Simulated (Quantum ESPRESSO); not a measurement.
# Bands by layer and vacuum level of bilayer TlF

Aim: the bands that angle-resolved photoemission would see on bilayer TlF, and the vacuum level.

Method: DFT, PBE, plane waves, ultrasoft GBRV pseudopotentials, scalar-relativistic, in the first sound run; inputs show where later runs differ, in Quantum ESPRESSO 7.5.

## Step 1: The structure

It takes space group I4/mmm (No. 139, tetragonal). Conventional cell: a = 3.804 Å, b = 3.804 Å, c = 6.120 Å, α = 90.00°, β = 90.00°, γ = 90.00°. Nearest to Tl lie 4 F at 2.69 Å. Nearest to F lie 4 Tl at 2.69 Å. Farther neighbours and most contacts between anions are not listed.

## Step 2: The crystal that the slab is cut from

The crystal itself, as given and without relaxation, is the reference for what the surface changes.

File scf.in:

```
&control
  calculation = 'scf'
  prefix = 'pes'
  outdir = './tmp'
  pseudo_dir = './pp'
  tprnfor = .true.
  tstress = .true.
/
&system
  ibrav = 0
  nat = 2
  ntyp = 2
  ecutwfc = 40.0
  ecutrho = 200.0
  occupations = 'smearing'
  nbnd = 14
  smearing = 'fd'
  degauss = 0.00147
/
&electrons
  conv_thr = 1.2e-08
  mixing_beta = 0.5
  electron_maxstep = 120
/
ATOMIC_SPECIES
Tl 204.3800 tl_pbe_v1.2.uspp.F.UPF
F 18.9984 f_pbe_v1.4.uspp.F.UPF
CELL_PARAMETERS angstrom
 -1.902000000 1.902000000 3.060000000
 1.902000000 -1.902000000 3.060000000
 1.902000000 1.902000000 -3.060000000
ATOMIC_POSITIONS crystal
Tl 0.000000000 0.000000000 0.000000000
F 0.500000000 0.500000000 0.000000000
K_POINTS automatic
8 8 8 0 0 0
```

Started as:

```
$ OMP_NUM_THREADS=1 mpirun -n 4 pw.x -nk 4 -in scf.in > scf.out
```

The log of the run:

```text
Program PWSCF v.7.5 starts

     This program is part of the open-source Quantum ESPRESSO suite
     for quantum simulation of materials; please cite
         "P. Giannozzi et al., J. Phys.:Condens. Matter 21 395502 (2009);
         "P. Giannozzi et al., J. Phys.:Condens. Matter 29 465901 (2017);
         "P. Giannozzi et al., J. Chem. Phys. 152 154105 (2020);
          URL
     in publications or presentations arising from this work. More details at

     Parallel version (MPI & OpenMP), running on       4 processor cores
     Number of MPI processes:                 4
     Threads/MPI process:                     1

     MPI processes distributed on     1 nodes
     29176 MiB available memory on the printing compute node when the environment starts

     Current dimensions of program PWSCF are:
     Max number of different atomic species (ntypx) = 10
     Max number of k-points (npk) =  40000
     Max angular momentum in pseudopotentials (lmaxx) =  4
     Message from routine setup:
     using ibrav=0 with symmetry is DISCOURAGED, use correct ibrav instead

     K-points division:     npool     =       4
     Subspace diagonalization in iterative solution of the eigenvalue problem:
     a serial algorithm will be used

     G-vector sticks info
     --------------------
     sticks:   dense  smooth     PW     G-vecs:    dense   smooth      PW
     Sum         937     751    275                14319    10283    2319

     Using Slab Decomposition

     bravais-lattice index     =            0
     lattice parameter (alat)  =       7.6991  a.u.
     unit-cell volume          =     298.8127 (a.u.)^3
     number of atoms/cell      =            2
     number of atomic types    =            2
     number of electrons       =        20.00
     number of Kohn-Sham states=           14
     kinetic-energy cutoff     =      40.0000  Ry
     charge density cutoff     =     200.0000  Ry
     scf convergence threshold =      1.2E-08
     mixing beta               =       0.5000
     number of iterations used =            8  plain     mixing
     Exchange-correlation=  SLA  PW   PBX  PBC
                           (   1   4   3   4   0   0   0)

     celldm(1)=   7.699053  celldm(2)=   0.000000  celldm(3)=   0.000000
     celldm(4)=   0.000000  celldm(5)=   0.000000  celldm(6)=   0.000000

     crystal axes: (cart. coord. in units of alat)
               a(1) = (  -0.466844   0.466844   0.751074 )
               a(2) = (   0.466844  -0.466844   0.751074 )
               a(3) = (   0.466844   0.466844  -0.751074 )

     reciprocal axes: (cart. coord. in units 2 pi/alat)
               b(1) = ( -0.000000  1.071021  0.665713 )
               b(2) = (  1.071021 -0.000000  0.665713 )
               b(3) = (  1.071021  1.071021  0.000000 )

     PseudoPot. # 1 for Tl read from file:
     ./pp/tl_pbe_v1.2.uspp.F.UPF
     Pseudo is Ultrasoft + core correction, Zval = 13.0
     Generated by new atomic code, or converted to UPF format
     Using radial grid of  899 points,  6 beta functions with:
                l(1) =   0
                l(2) =   0
                l(3) =   1
                l(4) =   1
                l(5) =   2
                l(6) =   2
     Q(r) pseudized with  6 coefficients,  rinner =    1.100   1.100   1.100
                                                       1.100   1.100

     PseudoPot. # 2 for F  read from file:
     ./pp/f_pbe_v1.4.uspp.F.UPF
     Pseudo is Ultrasoft, Zval =  7.0
     Generated by new atomic code, or converted to UPF format
     Using radial grid of  799 points,  4 beta functions with:
                l(1) =   0
                l(2) =   0
                l(3) =   1
                l(4) =   1
     Q(r) pseudized with  8 coefficients,  rinner =    0.950   0.950   0.950

     atomic species   valence    mass     pseudopotential
     Tl               13.00   204.38000     Tl( 1.00)
     F                 7.00    18.99840     F ( 1.00)

     16 Sym. Ops., with inversion, found

   Cartesian axes

     site n.     atom                  positions (alat units)
         1        Tl     tau(   1) = (   0.0000000   0.0000000   0.0000000  )
         2        F      tau(   2) = (   0.0000000   0.0000000   0.7510744  )

     number of k points=    59  Fermi-Dirac smearing, width (Ry)=  0.0015
                       cart. coord. in units 2pi/alat
        k(    1) = (   0.0000000   0.0000000   0.0000000), wk =   0.0039062
        k(    2) = (   0.1338776   0.1338776   0.0000000), wk =   0.0156250
        k(    3) = (   0.2677552   0.2677552   0.0000000), wk =   0.0156250
        k(    4) = (   0.4016328   0.4016328   0.0000000), wk =   0.0156250
        k(    5) = (  -0.5355104  -0.5355104   0.0000000), wk =   0.0078125
        k(    6) = (   0.1338776  -0.0000000   0.0832141), wk =   0.0312500
        k(    7) = (   0.2677552   0.1338776   0.0832141), wk =   0.0625000
        k(    8) = (   0.4016328   0.2677552   0.0832141), wk =   0.0625000
        k(    9) = (   0.5355104   0.4016328   0.0832141), wk =   0.0625000
        k(   10) = (   0.2677552  -0.0000000   0.1664282), wk =   0.0312500
        k(   11) = (   0.4016328   0.1338776   0.1664282), wk =   0.0625000
        k(   12) = (   0.5355104   0.2677552   0.1664282), wk =   0.0625000
        k(   13) = (   0.6693881   0.4016328   0.1664282), wk =   0.0312500
        k(   14) = (   0.1338776  -0.1338776   0.1664282), wk =   0.0312500
        k(   15) = (   0.4016328  -0.0000000   0.2496424), wk =   0.0312500
        k(   16) = (   0.5355104   0.1338776   0.2496424), wk =   0.0625000
[...]
k(   52) = (   0.0000000   0.5355104   0.0000000), wk =   0.0156250
        k(   53) = (   0.1338776   0.6693881   0.0000000), wk =   0.0312500
        k(   54) = (  -0.8032657  -0.2677552   0.0000000), wk =   0.0156250
        k(   55) = (   0.0000000   0.0000000   0.4992847), wk =   0.0078125
        k(   56) = (  -1.0710209  -0.1338776  -0.0832141), wk =   0.0312500
        k(   57) = (   0.0000000   0.8032657   0.0000000), wk =   0.0156250
        k(   58) = (  -0.9371433  -0.1338776   0.0000000), wk =   0.0156250
        k(   59) = (  -1.0710209  -1.0710209  -0.6657130), wk =   0.0039062

     Dense  grid:    14319 G-vectors     FFT dimensions: (  36,  36,  36)

     Smooth grid:    10283 G-vectors     FFT dimensions: (  32,  32,  32)

     Estimated max dynamical RAM per process >      27.77 MB

     Estimated total dynamical RAM >     100.58 MB

     Check: negative core charge=   -0.000008

     Initial potential from superposition of free atoms

     starting charge      19.9951, renormalised to      20.0000

[...]
3.0347   3.2309  13.0202  14.4633  15.3009  17.1027

          k = 0.2678 0.1339 0.0832 (  1277 PWs)   bands (ev):

   -15.5178  -4.0184  -4.0065  -3.9577  -3.9265  -3.8601   0.4714   2.8457
     3.0934   4.0361  11.4525  12.9846  13.9163  16.4594

          k = 0.4016 0.2678 0.0832 (  1283 PWs)   bands (ev):

   -15.4926  -4.0534  -3.9778  -3.9243  -3.8569  -3.8178   0.7732   2.6438
     2.9875   4.4905   9.9952  11.9012  12.8067  15.5812

          k = 0.5355 0.4016 0.0832 (  1280 PWs)   bands (ev):

   -15.4830  -4.0788  -3.9058  -3.8861  -3.8001  -3.7568   1.5174   2.3114
     2.8367   3.8266   9.8685  11.2725  12.3451  15.0803

          k = 0.2678-0.0000 0.1664 (  1281 PWs)   bands (ev):

   -15.5184  -4.0341  -4.0151  -3.9584  -3.9059  -3.8724   0.4385   3.0583
     3.1117   3.9052  10.7220  13.2437  14.5012  16.6589

          k = 0.4016 0.1339 0.1664 (  1275 PWs)   bands (ev):

   -15.4948  -4.0461  -4.0215  -3.9636  -3.8936  -3.8359   0.4814   2.9950
     3.0992   4.7184   9.3452  12.2745  13.2746  16.9091

          k = 0.5355 0.2678 0.1664 (  1272 PWs)   bands (ev):

   -15.4828  -4.0478  -3.9603  -3.9276  -3.8585  -3.7979   0.9235   2.6396
     2.9628   4.6920   9.1415  11.2181  12.4603  16.4939

          k = 0.6694 0.4016 0.1664 (  1279 PWs)   bands (ev):

   -15.4813  -4.0512  -3.9123  -3.9046  -3.8220  -3.7892   1.5277   2.0682
     2.8986   4.3491   9.9375  10.2261  12.2755  16.1896

          k = 0.1339-0.1339 0.1664 (  1274 PWs)   bands (ev):

   -15.5314  -4.0065  -3.9916  -3.9725  -3.9527  -3.8308   0.5636   2.7647
     3.1144   3.6279  11.7312  13.7652  14.2220  17.6223

          k = 0.4016-0.0000 0.2496 (  1282 PWs)   bands (ev):

   -15.4931  -4.0708  -4.0370  -3.9811  -3.8777  -3.8414   0.4001   3.1466
     3.2126   4.8419   8.6489  12.4320  13.8491  16.5634

          k = 0.5355 0.1339 0.2496 (  1282 PWs)   bands (ev):

   -15.4826  -4.0605  -4.0256  -3.9789  -3.8759  -3.8124   0.5334   3.0564
     3.1111   5.2967   8.0509  11.9177  12.9317  17.2595

          k = 0.6694 0.2678 0.2496 (  1281 PWs)   bands (ev):

[...]
k = 0.1339-0.2678 0.2496 (  1272 PWs)   bands (ev):

[...]
k =-0.5355 0.0000-0.3329 (  1280 PWs)   bands (ev):

[...]
k =-0.4016 0.1339-0.3329 (  1275 PWs)   bands (ev):

[...]
k =-0.2678 0.2678-0.3329 (  1277 PWs)   bands (ev):

[...]
k = 0.2678 0.2678 0.1664 (  1280 PWs)   bands (ev):

[...]
k = 0.4016 0.4016 0.1664 (  1281 PWs)   bands (ev):

[...]
k = 0.5355 0.5355 0.1664 (  1274 PWs)   bands (ev):

[...]
k = 0.0000 0.0000 0.1664 (  1279 PWs)   bands (ev):

[...]
k = 0.0000-0.1339 0.2496 (  1275 PWs)   bands (ev):

[...]
k = 0.0000-0.2678 0.3329 (  1275 PWs)   bands (ev):

[...]
k = 0.1339-0.1339 0.3329 (  1270 PWs)   bands (ev):

[...]
k =-1.0710-0.4016-0.2496 (  1273 PWs)   bands (ev):

[...]
k =-0.9371-0.2678-0.2496 (  1273 PWs)   bands (ev):

[...]
k = 0.0000 0.5355-0.1664 (  1287 PWs)   bands (ev):

[...]
k =-0.9371-0.4016-0.1664 (  1280 PWs)   bands (ev):

[...]
k =-0.8033-0.2678-0.1664 (  1272 PWs)   bands (ev):

[...]
k = 0.0000 0.4016-0.0832 (  1283 PWs)   bands (ev):

[...]
k = 0.1339 0.5355-0.0832 (  1273 PWs)   bands (ev):

[...]
k =-0.8033-0.4016-0.0832 (  1266 PWs)   bands (ev):

[...]
k = 0.1339 0.4016 0.0000 (  1277 PWs)   bands (ev):

[...]
k = 0.2678 0.5355 0.0000 (  1275 PWs)   bands (ev):

[...]
k =-0.6694-0.4016 0.0000 (  1268 PWs)   bands (ev):

[...]
k = 0.5355 0.5355 0.3329 (  1276 PWs)   bands (ev):

[...]
k = 0.0000 0.0000 0.3329 (  1260 PWs)   bands (ev):

[...]
k = 0.0000-0.1339 0.4161 (  1274 PWs)   bands (ev):

[...]
k =-1.0710-0.2678-0.1664 (  1275 PWs)   bands (ev):

[...]
k =-0.9371-0.1339-0.1664 (  1273 PWs)   bands (ev):

[...]
k = 0.0000 0.6694-0.0832 (  1280 PWs)   bands (ev):

[...]
k =-0.9371-0.2678-0.0832 (  1278 PWs)   bands (ev):

[...]
k = 0.0000 0.5355 0.0000 (  1273 PWs)   bands (ev):

   -15.4841  -4.0687  -4.0140  -3.9627  -3.9074  -3.8332   0.5027   2.8335
[...]
k = 0.1339 0.6694 0.0000 (  1272 PWs)   bands (ev):

   -15.4818  -4.0266  -3.9936  -3.9150  -3.8769  -3.8564   0.9123   2.6226
[...]
k =-0.8033-0.2678 0.0000 (  1282 PWs)   bands (ev):

   -15.4842  -3.9868  -3.9516  -3.9299  -3.8598  -3.8495   1.4536   2.3029
[...]
k = 0.0000 0.0000 0.4993 (  1280 PWs)   bands (ev):

   -15.5141  -4.0828  -3.9420  -3.8674  -3.8674  -3.7706   1.4467   2.6728
     2.6728   3.2635   8.9784  13.5186  13.5186  15.3598

          k =-1.0710-0.1339-0.0832 (  1283 PWs)   bands (ev):

   -15.5044  -4.0706  -3.9349  -3.8707  -3.8566  -3.7939   1.6132   2.3462
     2.7311   3.5782   8.8296  12.1724  13.3642  16.1781

          k = 0.0000 0.8033 0.0000 (  1273 PWs)   bands (ev):

   -15.4915  -4.0506  -3.9197  -3.9117  -3.8628  -3.8624   1.2451   2.3345
     2.9315   4.4471   9.0493  10.4030  13.3284  17.2504

          k =-0.9371-0.1339 0.0000 (  1286 PWs)   bands (ev):

   -15.4988  -4.0481  -3.9377  -3.8910  -3.8500  -3.8106   1.7406   2.1979
     2.5519   3.9686   8.8763  12.0077  12.3816  17.1214

          k =-1.0710-1.0710-0.6657 (  1276 PWs)   bands (ev):

   -15.5081  -4.0918  -3.9245  -3.8461  -3.8461  -3.7640   2.0468   2.6381
     2.6381   2.6413   8.7058  13.3270  13.3270  15.1827

     the Fermi energy is     6.3350 ev

!    total energy              =    -193.66879891 Ry
     estimated scf accuracy    <          8.1E-10 Ry
     smearing contrib. (-TS)   =       0.00000000 Ry
     internal energy E=F+TS    =    -193.66879891 Ry

     The total energy is F=E-TS. E is the sum of the following terms:
     one-electron contribution =     -50.03482143 Ry
     hartree contribution      =      40.11594686 Ry
     xc contribution           =     -71.44365996 Ry
     ewald contribution        =    -112.30626438 Ry

     convergence has been achieved in  10 iterations

     negative rho (up, down):  4.778E-02 0.000E+00

     Forces acting on atoms (cartesian axes, Ry/au):

     atom    1 type  1   force =    -0.00000000    0.00000000   -0.00000000
     atom    2 type  2   force =     0.00000000    0.00000000    0.00000000

     Total force =     0.000000     Total SCF correction =     0.000000

     Computing stress (Cartesian axis) and pressure

     negative rho (up, down):  4.778E-02 0.000E+00
          total   stress  (Ry/bohr**3)                   (kbar)     P=       12.08
   0.00018118   0.00000000   0.00000000           26.65        0.00        0.00
   0.00000000   0.00018118   0.00000000            0.00       26.65        0.00
   0.00000000   0.00000000  -0.00011604            0.00        0.00      -17.07

     XML data file, charge density, pseudopotentials, collected wavefunctions

     Called by init_run:

     Called by electrons:

     Called by c_bands:

     Called by *egterg:

     Called by h_psi:
                                        0.00s GPU  (     634 calls)

     General routines

     Parallel routines

=------------------------------------------------------------------------------=
   JOB DONE.
=------------------------------------------------------------------------------=
```

Run time: 4 s. Hardware: 4 MPI ranks of Intel Xeon 6975P-C (Granite Rapids), shared host; 15 s of CPU time.

This step gave:

```
free energy       : -2634.9982 eV
Fermi energy      : 6.335 eV
pressure          : 1.208 GPa
gap on the k-mesh : 2.050 eV
```

At this level the gap is 2.05 eV on the k-mesh of the self-consistent run, which can miss the band edges.

[end of part 1 of 11]

[Logs are printed without paths, hosts, clocks, repeated set-up lines and the standing remarks that a program may print on its own settings, such as how far it seeks lower states.]

[Hosts, paths, dates, database ids (printed as entryN), source tags and the programs' standing remarks are cut or masked in the printed files.]

[Maps of the electrostatic potential energy from the unnamed code leave out the sawtooth potential of an applied field or a dipole correction, so their vacuum need not be flat; work functions include it.]
